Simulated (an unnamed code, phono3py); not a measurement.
# Calculated records

```xyz
2
Lattice="0.000 2.732 2.732 2.732 0.000 2.732 2.732 2.732 0.000" Properties=species:S:1:pos:R:3 pbc="T T T" subject="Heat carried by phonons in NaCl (Fm-3m)" method="DFT LDA, scalar-relativistic, plane waves, PAW" program="unnamed code" settings_of_one_run="cutoff 420 eV, 6×6×6 k-mesh, fixed occupations, third order supercell 3×3×3, pair cutoff 4.882 Å, distances inside cutoff 3, atoms in the supercell 54, q-mesh of the transport sums 19×19×19, isotopes natural, dipole term asked on, 6×6×6 q-mesh" cost="6 runs, 39 min in all on 8 threads of Arm Neoverse N1, shared host (the runs of this entry)" notes="The database entry behind the starting cell differs from later determinations by our own check (an axis about 0.4 % short against later determinations). The program’s warnings: rigid motions undeclared and third order batch solves more supercells. A measured thermal conductivity near room temperature is 7.1 W/m/K (arXiv:1611.05714); the calculated 11.1 W/m/K differs by +57 %. The relaxed cell is 8 % smaller in volume than the database cell, which stiffens most phonons and usually raises κ; no run here tested that. Four-phonon, defect and boundary scattering, which are left out, would lower the calculated value; thermal expansion is left out too. The conductivities include the coherence part between close branches; the shares for grains, isotopes, branches and paths are of the relaxation-time populations alone. Cubic couplings among atoms farther apart than the pair cutoff are dropped, and neither the cutoff nor the q-mesh was shown to be converged here." highest_frequency="269.6 cm⁻¹" debye_temperature_from_the_second_moment="302 K" kappa_at_300_k_relaxation_time="9.292 W/m/K" kappa_at_300_k_full_solution="11.13 W/m/K" mean_free_path_at_half_of_kappa="12.8 nm" share_of_kappa_above_the_three_lowest_branches="0.107"
Na    0.000    0.000    0.000
Cl    2.732    2.732    2.732
```

[Logs are printed without paths, hosts, clocks, repeated set-up lines and the standing remarks that a program may print on its own settings, such as how far it seeks lower states.]

[Hosts, paths, dates, database ids (printed as entryN), source tags and the programs' standing remarks are cut or masked in the printed files.]

[A step with changed settings may run another functional than the one named; its input shows which.]
